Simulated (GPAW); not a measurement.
AlGaAs2 (R3m), treated twice.

```xyz
4
Lattice="2.0057 1.1580 6.5459 -2.0057 1.1580 6.5459 0.0000 -2.3159 6.5459" Properties=species:S:1:pos:R:3 pbc="T T T"
Al    0.0000    0.0000   19.6329
Ga    0.0000    0.0000    9.8213
As    0.0000    0.0000    2.4516
As    0.0000    0.0000   12.2788
```

The cell and positions are those that the Materials Project relaxed with its own functionals (PBE, PBE+U or r2SCAN), kept fixed.

The first (GPAW, G0W0 on LDA, PAW, 4×4×4 mesh, 68 bands, screening to 48 eV, Godby-Needs plasmon pole) moved the gap on the mesh from 0.74 eV to 1.76 eV.

Question: What gap does the second give (GPAW, one-shot Hartree-Fock on LDA, PAW, 4×4×4 mesh, static)?

6.46 eV, that is +4.70 eV from the first. Without screening, exchange opens the gap far too much.

Wall times in the study that this comes from, which may hold more runs than are used here (GPAW, AlGaAs2, 4 atoms, cutoff 450 eV), all on 4 MPI ranks of Arm Neoverse V1, shared host:

| run | level | k-mesh | bands | screening cutoff | frequencies | wall time |
| --- | --- | --- | --- | --- | --- | --- |
| SCF | LDA | 8×8×8 | – | – | – | 29 s |
| states at fixed density | LDA | 4×4×4 | 158 | – | – | 54 s |
| G0W0 | LDA | 4×4×4 | 68 | 48 eV | plasmon pole | 79 s |
| hybrid levels | Hartree-Fock on LDA | 4×4×4 | – | – | – | 3.9 s |

Each time is that of one step. Some steps read the files of earlier runs, which need not all be listed here.

[Paths, hosts, dates, memory and timing lines, banners, echoed tables and standing remarks are left out of the program output.]

[Logs are printed without paths, hosts, clocks, repeated set-up lines and the standing remarks that a program may print on its own settings, such as how far it seeks lower states.]

[Runs of the session that timed out or met a known fault of the program may be left out.]

[Hosts, paths, dates, database ids (printed as entryN), source tags and the programs' standing remarks are cut or masked in the printed files.]
